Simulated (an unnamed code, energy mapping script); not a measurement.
# EuNiGe3: exchange couplings from total energies

How strongly do the moments of EuNiGe3 couple under PBEsol+U (6 eV)? The plan is to run several orders and fit a Heisenberg model.

Main program and level: unnamed code; PBEsol with U = 6 eV on Eu f, ortho-atomic projectors; plane waves, U on orthogonalised atomic orbitals unless named otherwise, collinear spin, no spin–orbit coupling.

Report form: the programs' logs are mostly left out.

## Step 1: The starting structure

The structure is tetragonal, space group I4mm (No. 107). The conventional cell has a = 4.332 Å, b = 4.332 Å, c = 9.813 Å, α = 90.00°, β = 90.00°, γ = 90.00°. Eu has 12 Ge at 3.17 to 3.30 Å and 5 Ni at 3.38 to 3.42 Å nearest. Nearest to Ni lie 5 Ge at 2.33 to 2.37 Å and 5 Eu at 3.38 to 3.42 Å. Nearest to Ge lie 2 Ni at 2.37 Å and 6 Ge at 2.70 to 3.06 Å and 4 Eu at 3.24 to 3.30 Å. Nearest to Ge lie 1 Ni at 2.33 Å and 4 Ge at 2.70 Å and 4 Eu at 3.17 Å. Farther neighbours are not listed.

Coordinates:

```cif
data_structure
_symmetry_space_group_name_H-M 'P 1'
_symmetry_Int_Tables_number 1
_cell_length_a 5.7840
_cell_length_b 5.7840
_cell_length_c 5.7840
_cell_angle_alpha 136.021
_cell_angle_beta 136.021
_cell_angle_gamma 63.949
_cell_volume 92.06
loop_
_atom_site_label
_atom_site_type_symbol
_atom_site_fract_x
_atom_site_fract_y
_atom_site_fract_z
_atom_site_occupancy
Eu1 Eu 0.00163 0.00163 0.00000 1
Ni2 Ni 0.34594 0.34594 0.00000 1
Ge3 Ge 0.24737 0.74737 0.50000 1
Ge4 Ge 0.74737 0.24737 0.50000 1
Ge5 Ge 0.58318 0.58318 0.00000 1
```

The cell comes from a database of computed structures, and need not be the one that the compound takes in experiment.

A Hubbard U penalises fractional filling of the shell. It raises the cost of virtual hops to the neighbours, so couplings that rest on such hops usually weaken.

## Step 2: Run 1 (parallel; cell A, 10 atoms)

Each cell gets its own parallel run on the same mesh, so that most of the mesh error cancels in the differences.

Contents of input.yaml:

```yaml
crystal:
  lattice:
    - [4.33152316, 0.0, 0.0]
    - [2.16576158, -2.16576158, -4.90647987]
    - [2.16576158, 6.49728474, -4.90647987]
  atoms:
    - { symbol: Eu, position: [0.00163299, 0.997550515, 0.999183505], spin: 7.0 }
    - { symbol: Eu, position: [0.00163299, 0.497550515, 0.499183505], spin: 7.0 }
    - { symbol: Ni, position: [0.34593768, 0.48109348, 0.82703116] }
    - { symbol: Ni, position: [0.34593768, 0.98109348, 0.32703116] }
    - { symbol: Ge, position: [0.74737291, 0.628940635, 0.876313545] }
    - { symbol: Ge, position: [0.74737291, 0.128940635, 0.376313545] }
    - { symbol: Ge, position: [0.24737291, 0.378940635, 0.126313545] }
    - { symbol: Ge, position: [0.24737291, 0.878940635, 0.626313545] }
    - { symbol: Ge, position: [0.58318451, 0.125223235, 0.708407745] }
    - { symbol: Ge, position: [0.58318451, 0.625223235, 0.208407745] }
magnetization:
  spin_polarized: true
kpoints:
  mp_grid: { grid: [11, 11, 11] }
hamiltonian:
  xc: pbesol
  hubbard:
    sites:
      - { species: Eu, l: f, u_eff: 6.0 }
      - { site: 0, l: f, u_eff: 6.0, starting_ns: [{ spin: up, occupation_matrix: eu1_major }, { spin: down, occupation_matrix: eu1_minor }] }
      - { site: 1, l: f, u_eff: 6.0, starting_ns: [{ spin: up, occupation_matrix: eu1_major }, { spin: down, occupation_matrix: eu1_minor }] }
    projectors: ortho-atomic
    occupation_matrices:
      eu1_major:
        matrix:
          - [0.991, 0.0, 0.0, 0.0, 0.0, 0.0, 0.0]
          - [0.0, 0.988, 0.0, 0.0, 0.0, -0.004, 0.0]
          - [0.0, 0.0, 0.988, 0.0, 0.0, 0.0, 0.004]
          - [0.0, 0.0, 0.0, 0.99, 0.0, 0.0, 0.0]
          - [0.0, 0.0, 0.0, 0.0, 0.986, 0.0, 0.0]
          - [0.0, -0.004, 0.0, 0.0, 0.0, 0.988, 0.0]
          - [0.0, 0.0, 0.004, 0.0, 0.0, 0.0, 0.988]
      eu1_minor:
        matrix:
          - [0.002, 0.0, 0.0, 0.0, 0.0, 0.0, 0.0]
          - [0.0, 0.002, 0.0, 0.0, 0.0, 0.0, 0.0]
          - [0.0, 0.0, 0.002, 0.0, 0.0, 0.0, 0.0]
          - [0.0, 0.0, 0.0, 0.003, 0.0, 0.0, 0.0]
          - [0.0, 0.0, 0.0, 0.0, 0.002, 0.0, 0.0]
          - [0.0, 0.0, 0.0, 0.0, 0.0, 0.002, 0.0]
          - [0.0, 0.0, 0.0, 0.0, 0.0, 0.0, 0.002]
scf:
  occupations: { method: fermi_dirac, width: 0.1 }
output:
  eigenvalues: true
```

Started as:

```sh
$ dft run input.yaml --threads 8 --pin off --max-ram 61440MiB --backend cuda --events-out ev --progress --plain --runs-dir out --max-vram 78GiB
```

Wall time 27 s (1 × NVIDIA GB200 with 8 threads of Arm Neoverse V2, shared host); peak memory 3.7 GiB.

Spin moment in the sphere by atom:

| atom | spin moment in the sphere (μB) |
| --- | --- |
| Eu1 | 6.88 |
| Eu2 | 6.88 |
| Ni3 | -0.03 |
| Ni4 | -0.03 |
| Ge5 | -0.01 |
| Ge6 | -0.01 |
| Ge7 | -0.01 |
| Ge8 | -0.01 |
| Ge9 | -0.01 |
| Ge10 | -0.01 |

The run ends ferromagnetic.

## Step 3: Compensated +− start in cell A (10 atoms)

This order reverses 2 of the 4 neighbours at 4.33 Å, 4 of the 8 neighbours at 5.78 Å and 4 of the 4 neighbours at 6.13 Å, counted for an average magnetic atom.

input.yaml, as its differences from that of step 2:

```diff
@@ -7,3 +7,3 @@
     - { symbol: Eu, position: [0.00163299, 0.997550515, 0.999183505], spin: 7.0 }
-    - { symbol: Eu, position: [0.00163299, 0.497550515, 0.499183505], spin: 7.0 }
+    - { symbol: Eu, position: [0.00163299, 0.497550515, 0.499183505], spin: -7.0 }
     - { symbol: Ni, position: [0.34593768, 0.48109348, 0.82703116] }
@@ -26,3 +26,3 @@
       - { site: 0, l: f, u_eff: 6.0, starting_ns: [{ spin: up, occupation_matrix: eu1_major }, { spin: down, occupation_matrix: eu1_minor }] }
-      - { site: 1, l: f, u_eff: 6.0, starting_ns: [{ spin: up, occupation_matrix: eu1_major }, { spin: down, occupation_matrix: eu1_minor }] }
+      - { site: 1, l: f, u_eff: 6.0, starting_ns: [{ spin: up, occupation_matrix: eu1_minor }, { spin: down, occupation_matrix: eu1_major }] }
     projectors: ortho-atomic
```

Elapsed: 27 s, on 1 × NVIDIA GB200 with 8 threads; peak memory 3.7 GiB; 2.8 min of CPU time.

Spin moment in the sphere by atom:

| atom | spin moment in the sphere (μB) |
| --- | --- |
| Eu1 | 6.89 |
| Eu2 | -6.89 |
| Ni3 | 0.00 |
| Ni4 | 0.00 |
| Ge5 | 0.00 |
| Ge6 | 0.00 |
| Ge7 | 0.00 |
| Ge8 | 0.00 |
| Ge9 | 0.00 |
| Ge10 | 0.00 |

The run ends antiferromagnetic, 0.34 meV a magnetic atom below the parallel order of its cell (energies taken at zero occupation width, not the printed F).

## Step 4: Order 3: parallel, cell B of 10 atoms

A new cell needs its own zero of energy.

This run holds the same structure in another cell (b 5.784 → 4.332 Å, c 8.425 → 9.813 Å, α 72.5 → 90.0°, β 75.1 → 90.0°, γ 68.0 → 90.0°).

Contents of input.yaml:

```yaml
crystal:
  lattice:
    - [0.0, -4.33152316, 0.0]
    - [-4.33152316, 0.0, 0.0]
    - [0.0, 0.0, -9.81295974]
  atoms:
    - { symbol: Eu, position: [0.5, 0.5, 0.49836701], spin: 7.0 }
    - { symbol: Eu, position: [0.0, 0.0, 0.99836701], spin: 7.0 }
    - { symbol: Ni, position: [0.5, 0.5, 0.15406232] }
    - { symbol: Ni, position: [0.0, 0.0, 0.65406232] }
    - { symbol: Ge, position: [0.5, 0.0, 0.25262709] }
    - { symbol: Ge, position: [0.0, 0.5, 0.75262709] }
    - { symbol: Ge, position: [0.0, 0.5, 0.25262709] }
    - { symbol: Ge, position: [0.5, 0.0, 0.75262709] }
    - { symbol: Ge, position: [0.5, 0.5, 0.91681549] }
    - { symbol: Ge, position: [0.0, 0.0, 0.41681549] }
magnetization:
  spin_polarized: true
kpoints:
  mp_grid: { grid: [10, 10, 5] }
hamiltonian:
  xc: pbesol
  hubbard:
    sites:
      - { species: Eu, l: f, u_eff: 6.0 }
      - { site: 0, l: f, u_eff: 6.0, starting_ns: [{ spin: up, occupation_matrix: eu1_major }, { spin: down, occupation_matrix: eu1_minor }] }
      - { site: 1, l: f, u_eff: 6.0, starting_ns: [{ spin: up, occupation_matrix: eu1_major }, { spin: down, occupation_matrix: eu1_minor }] }
    projectors: ortho-atomic
    occupation_matrices:
      eu1_major:
        matrix:
          - [0.991, 0.0, 0.0, 0.0, 0.0, 0.0, 0.0]
          - [0.0, 0.988, 0.0, 0.0, 0.0, -0.004, 0.0]
          - [0.0, 0.0, 0.988, 0.0, 0.0, 0.0, 0.004]
          - [0.0, 0.0, 0.0, 0.99, 0.0, 0.0, 0.0]
          - [0.0, 0.0, 0.0, 0.0, 0.986, 0.0, 0.0]
          - [0.0, -0.004, 0.0, 0.0, 0.0, 0.988, 0.0]
          - [0.0, 0.0, 0.004, 0.0, 0.0, 0.0, 0.988]
      eu1_minor:
        matrix:
          - [0.002, 0.0, 0.0, 0.0, 0.0, 0.0, 0.0]
          - [0.0, 0.002, 0.0, 0.0, 0.0, 0.0, 0.0]
          - [0.0, 0.0, 0.002, 0.0, 0.0, 0.0, 0.0]
          - [0.0, 0.0, 0.0, 0.003, 0.0, 0.0, 0.0]
          - [0.0, 0.0, 0.0, 0.0, 0.002, 0.0, 0.0]
          - [0.0, 0.0, 0.0, 0.0, 0.0, 0.002, 0.0]
          - [0.0, 0.0, 0.0, 0.0, 0.0, 0.0, 0.002]
scf:
  occupations: { method: fermi_dirac, width: 0.1 }
output:
  eigenvalues: true
```

It took 3.5 s on 1 × NVIDIA GB200 with 8 threads; peak memory 1.6 GiB.

The run ends ferromagnetic. For each magnetic atom its energy differs from the parallel run of the first cell by 1.15 meV, an error that one common reference would have brought in.

## Step 5: Order 4: compensated +−, cell B of 10 atoms

This order reverses 0 of the 4 neighbours at 4.33 Å, 8 of the 8 neighbours at 5.78 Å and 0 of the 4 neighbours at 6.13 Å, counted for an average magnetic atom.

input.yaml, as its differences from that of step 4:

```diff
@@ -7,3 +7,3 @@
     - { symbol: Eu, position: [0.5, 0.5, 0.49836701], spin: 7.0 }
-    - { symbol: Eu, position: [0.0, 0.0, 0.99836701], spin: 7.0 }
+    - { symbol: Eu, position: [0.0, 0.0, 0.99836701], spin: -7.0 }
     - { symbol: Ni, position: [0.5, 0.5, 0.15406232] }
@@ -26,3 +26,3 @@
       - { site: 0, l: f, u_eff: 6.0, starting_ns: [{ spin: up, occupation_matrix: eu1_major }, { spin: down, occupation_matrix: eu1_minor }] }
-      - { site: 1, l: f, u_eff: 6.0, starting_ns: [{ spin: up, occupation_matrix: eu1_major }, { spin: down, occupation_matrix: eu1_minor }] }
+      - { site: 1, l: f, u_eff: 6.0, starting_ns: [{ spin: up, occupation_matrix: eu1_minor }, { spin: down, occupation_matrix: eu1_major }] }
     projectors: ortho-atomic
```

Elapsed: 3.1 s, on 1 × NVIDIA GB200 with 8 threads; peak memory 1.6 GiB; 9 s of CPU time.

The run ends antiferromagnetic, 1.55 meV a magnetic atom below the parallel order of its cell (energies taken at zero occupation width, not the printed F).

## Step 6: Parallel start in cell C (10 atoms)

The parallel order again, as the reference for this cell.

This run holds the same structure in another cell (a 4.332 → 5.784 Å, b 4.332 → 5.784 Å, c 9.813 → 6.126 Å, γ 90.0 → 116.1°).

Contents of input.yaml:

```yaml
crystal:
  lattice:
    - [2.16576158, -2.16576158, -4.90647987]
    - [2.16576158, -2.16576158, 4.90647987]
    - [-4.33152316, -4.33152316, 0.0]
  atoms:
    - { symbol: Eu, position: [0.49836701, 0.50163299, 0.5], spin: 7.0 }
    - { symbol: Eu, position: [0.99836701, 0.00163299, 0.0], spin: 7.0 }
    - { symbol: Ni, position: [0.15406232, 0.84593768, 0.5] }
    - { symbol: Ni, position: [0.65406232, 0.34593768, 0.0] }
    - { symbol: Ge, position: [0.50262709, 0.99737291, 0.25] }
    - { symbol: Ge, position: [0.00262709, 0.49737291, 0.75] }
    - { symbol: Ge, position: [0.00262709, 0.49737291, 0.25] }
    - { symbol: Ge, position: [0.50262709, 0.99737291, 0.75] }
    - { symbol: Ge, position: [0.91681549, 0.08318451, 0.5] }
    - { symbol: Ge, position: [0.41681549, 0.58318451, 0.0] }
magnetization:
  spin_polarized: true
kpoints:
  mp_grid: { grid: [9, 9, 7] }
hamiltonian:
  xc: pbesol
  hubbard:
    sites:
      - { species: Eu, l: f, u_eff: 6.0 }
      - { site: 0, l: f, u_eff: 6.0, starting_ns: [{ spin: up, occupation_matrix: eu1_major }, { spin: down, occupation_matrix: eu1_minor }] }
      - { site: 1, l: f, u_eff: 6.0, starting_ns: [{ spin: up, occupation_matrix: eu1_major }, { spin: down, occupation_matrix: eu1_minor }] }
    projectors: ortho-atomic
    occupation_matrices:
      eu1_major:
        matrix:
          - [0.991, 0.0, 0.0, 0.0, 0.0, 0.0, 0.0]
          - [0.0, 0.988, 0.0, 0.0, 0.0, -0.004, 0.0]
          - [0.0, 0.0, 0.988, 0.0, 0.0, 0.0, 0.004]
          - [0.0, 0.0, 0.0, 0.99, 0.0, 0.0, 0.0]
          - [0.0, 0.0, 0.0, 0.0, 0.986, 0.0, 0.0]
          - [0.0, -0.004, 0.0, 0.0, 0.0, 0.988, 0.0]
          - [0.0, 0.0, 0.004, 0.0, 0.0, 0.0, 0.988]
      eu1_minor:
        matrix:
          - [0.002, 0.0, 0.0, 0.0, 0.0, 0.0, 0.0]
          - [0.0, 0.002, 0.0, 0.0, 0.0, 0.0, 0.0]
          - [0.0, 0.0, 0.002, 0.0, 0.0, 0.0, 0.0]
          - [0.0, 0.0, 0.0, 0.003, 0.0, 0.0, 0.0]
          - [0.0, 0.0, 0.0, 0.0, 0.002, 0.0, 0.0]
          - [0.0, 0.0, 0.0, 0.0, 0.0, 0.002, 0.0]
          - [0.0, 0.0, 0.0, 0.0, 0.0, 0.0, 0.002]
scf:
  occupations: { method: fermi_dirac, width: 0.1 }
output:
  eigenvalues: true
```

Wall time 7.9 s (1 × NVIDIA GB200 with 8 threads); peak memory 1.8 GiB.

The run ends ferromagnetic. For each magnetic atom its energy differs from the parallel run of the first cell by 0.70 meV, an error that one common reference would have brought in.

## Step 7: Run 6 (compensated +−; cell C, 10 atoms)

This order reverses 4 of the 4 neighbours at 4.33 Å, 4 of the 8 neighbours at 5.78 Å and 0 of the 4 neighbours at 6.13 Å, counted for an average magnetic atom.

input.yaml, as its differences from that of step 6:

```diff
@@ -7,3 +7,3 @@
     - { symbol: Eu, position: [0.49836701, 0.50163299, 0.5], spin: 7.0 }
-    - { symbol: Eu, position: [0.99836701, 0.00163299, 0.0], spin: 7.0 }
+    - { symbol: Eu, position: [0.99836701, 0.00163299, 0.0], spin: -7.0 }
     - { symbol: Ni, position: [0.15406232, 0.84593768, 0.5] }
@@ -26,3 +26,3 @@
       - { site: 0, l: f, u_eff: 6.0, starting_ns: [{ spin: up, occupation_matrix: eu1_major }, { spin: down, occupation_matrix: eu1_minor }] }
-      - { site: 1, l: f, u_eff: 6.0, starting_ns: [{ spin: up, occupation_matrix: eu1_major }, { spin: down, occupation_matrix: eu1_minor }] }
+      - { site: 1, l: f, u_eff: 6.0, starting_ns: [{ spin: up, occupation_matrix: eu1_minor }, { spin: down, occupation_matrix: eu1_major }] }
     projectors: ortho-atomic
```

Wall time 7.9 s (1 × NVIDIA GB200 with 8 threads); peak memory 1.8 GiB; 41 s of CPU time.

The run ends antiferromagnetic, 1.16 meV a magnetic atom above the parallel order of its cell (energies taken at zero occupation width, not the printed F).

## Step 8: Order 7: parallel, cell D of 15 atoms

Contents of input.yaml:

```yaml
crystal:
  lattice:
    - [4.33152316, 0.0, 0.0]
    - [2.16576158, -2.16576158, -4.90647987]
    - [2.16576158, 10.8288079, -4.90647987]
  atoms:
    - { symbol: Eu, position: [0.00163299, 0.99727835, 0.99945567], spin: 7.0 }
    - { symbol: Eu, position: [0.00163299, 0.663945017, 0.332789003], spin: 7.0 }
    - { symbol: Eu, position: [0.00163299, 0.330611683, 0.666122337], spin: 7.0 }
    - { symbol: Ni, position: [0.34593768, 0.4234372, 0.88468744] }
    - { symbol: Ni, position: [0.34593768, 0.090103867, 0.218020773] }
    - { symbol: Ni, position: [0.34593768, 0.756770533, 0.551354107] }
    - { symbol: Ge, position: [0.74737291, 0.587711817, 0.917542363] }
    - { symbol: Ge, position: [0.74737291, 0.254378483, 0.250875697] }
    - { symbol: Ge, position: [0.74737291, 0.92104515, 0.58420903] }
    - { symbol: Ge, position: [0.24737291, 0.42104515, 0.08420903] }
    - { symbol: Ge, position: [0.24737291, 0.087711817, 0.417542363] }
    - { symbol: Ge, position: [0.24737291, 0.754378483, 0.750875697] }
    - { symbol: Ge, position: [0.58318451, 0.028025817, 0.805605163] }
    - { symbol: Ge, position: [0.58318451, 0.694692483, 0.138938497] }
    - { symbol: Ge, position: [0.58318451, 0.36135915, 0.47227183] }
magnetization:
  spin_polarized: true
kpoints:
  mp_grid: { grid: [11, 11, 11] }
hamiltonian:
  xc: pbesol
  hubbard:
    sites:
      - { species: Eu, l: f, u_eff: 6.0 }
      - { site: 0, l: f, u_eff: 6.0, starting_ns: [{ spin: up, occupation_matrix: eu1_major }, { spin: down, occupation_matrix: eu1_minor }] }
      - { site: 1, l: f, u_eff: 6.0, starting_ns: [{ spin: up, occupation_matrix: eu1_major }, { spin: down, occupation_matrix: eu1_minor }] }
      - { site: 2, l: f, u_eff: 6.0, starting_ns: [{ spin: up, occupation_matrix: eu1_major }, { spin: down, occupation_matrix: eu1_minor }] }
    projectors: ortho-atomic
    occupation_matrices:
      eu1_major:
        matrix:
          - [0.991, 0.0, 0.0, 0.0, 0.0, 0.0, 0.0]
          - [0.0, 0.988, 0.0, 0.0, 0.0, -0.004, 0.0]
          - [0.0, 0.0, 0.988, 0.0, 0.0, 0.0, 0.004]
          - [0.0, 0.0, 0.0, 0.99, 0.0, 0.0, 0.0]
          - [0.0, 0.0, 0.0, 0.0, 0.986, 0.0, 0.0]
          - [0.0, -0.004, 0.0, 0.0, 0.0, 0.988, 0.0]
          - [0.0, 0.0, 0.004, 0.0, 0.0, 0.0, 0.988]
      eu1_minor:
        matrix:
          - [0.002, 0.0, 0.0, 0.0, 0.0, 0.0, 0.0]
          - [0.0, 0.002, 0.0, 0.0, 0.0, 0.0, 0.0]
          - [0.0, 0.0, 0.002, 0.0, 0.0, 0.0, 0.0]
          - [0.0, 0.0, 0.0, 0.003, 0.0, 0.0, 0.0]
          - [0.0, 0.0, 0.0, 0.0, 0.002, 0.0, 0.0]
          - [0.0, 0.0, 0.0, 0.0, 0.0, 0.002, 0.0]
          - [0.0, 0.0, 0.0, 0.0, 0.0, 0.0, 0.002]
scf:
  occupations: { method: fermi_dirac, width: 0.1 }
output:
  eigenvalues: true
```

The job ended after 42 s (1 × NVIDIA GB200 with 8 threads; peak memory 7 GiB).

The run ends ferromagnetic. For each magnetic atom its energy differs from the parallel run of the first cell by -0.03 meV, an error that one common reference would have brought in.

## Step 9: Order 8: uncompensated ++−, cell D of 15 atoms

This order reverses 1.33 of the 4 neighbours at 4.33 Å, 2.67 of the 8 neighbours at 5.78 Å and 2.67 of the 4 neighbours at 6.13 Å, counted for an average magnetic atom.

input.yaml, as its differences from that of step 8:

```diff
@@ -8,3 +8,3 @@
     - { symbol: Eu, position: [0.00163299, 0.663945017, 0.332789003], spin: 7.0 }
-    - { symbol: Eu, position: [0.00163299, 0.330611683, 0.666122337], spin: 7.0 }
+    - { symbol: Eu, position: [0.00163299, 0.330611683, 0.666122337], spin: -7.0 }
     - { symbol: Ni, position: [0.34593768, 0.4234372, 0.88468744] }
@@ -32,3 +32,3 @@
       - { site: 1, l: f, u_eff: 6.0, starting_ns: [{ spin: up, occupation_matrix: eu1_major }, { spin: down, occupation_matrix: eu1_minor }] }
-      - { site: 2, l: f, u_eff: 6.0, starting_ns: [{ spin: up, occupation_matrix: eu1_major }, { spin: down, occupation_matrix: eu1_minor }] }
+      - { site: 2, l: f, u_eff: 6.0, starting_ns: [{ spin: up, occupation_matrix: eu1_minor }, { spin: down, occupation_matrix: eu1_major }] }
     projectors: ortho-atomic
```

The job ended after 53 s (1 × NVIDIA GB200 with 8 threads; peak memory 7 GiB; 5 min of CPU time).

The run ends ferrimagnetic, 0.78 meV a magnetic atom below the parallel order of its cell (energies taken at zero occupation width, not the printed F).

(Continued in part 2 of 2.)

[Logs and program files are shortened in this print: banners, set-up blocks, solver, clock and traceback lines can be left out without a mark of their own.]

[Logs are printed without paths, hosts, clocks, repeated set-up lines and the standing remarks that a program may print on its own settings, such as how far it seeks lower states.]

[Hosts, paths, dates, database ids (printed as entryN), source tags and the programs' standing remarks are cut or masked in the printed files.]

[Where a cell is said to come from a database of computed structures, the database is the Materials Project.]
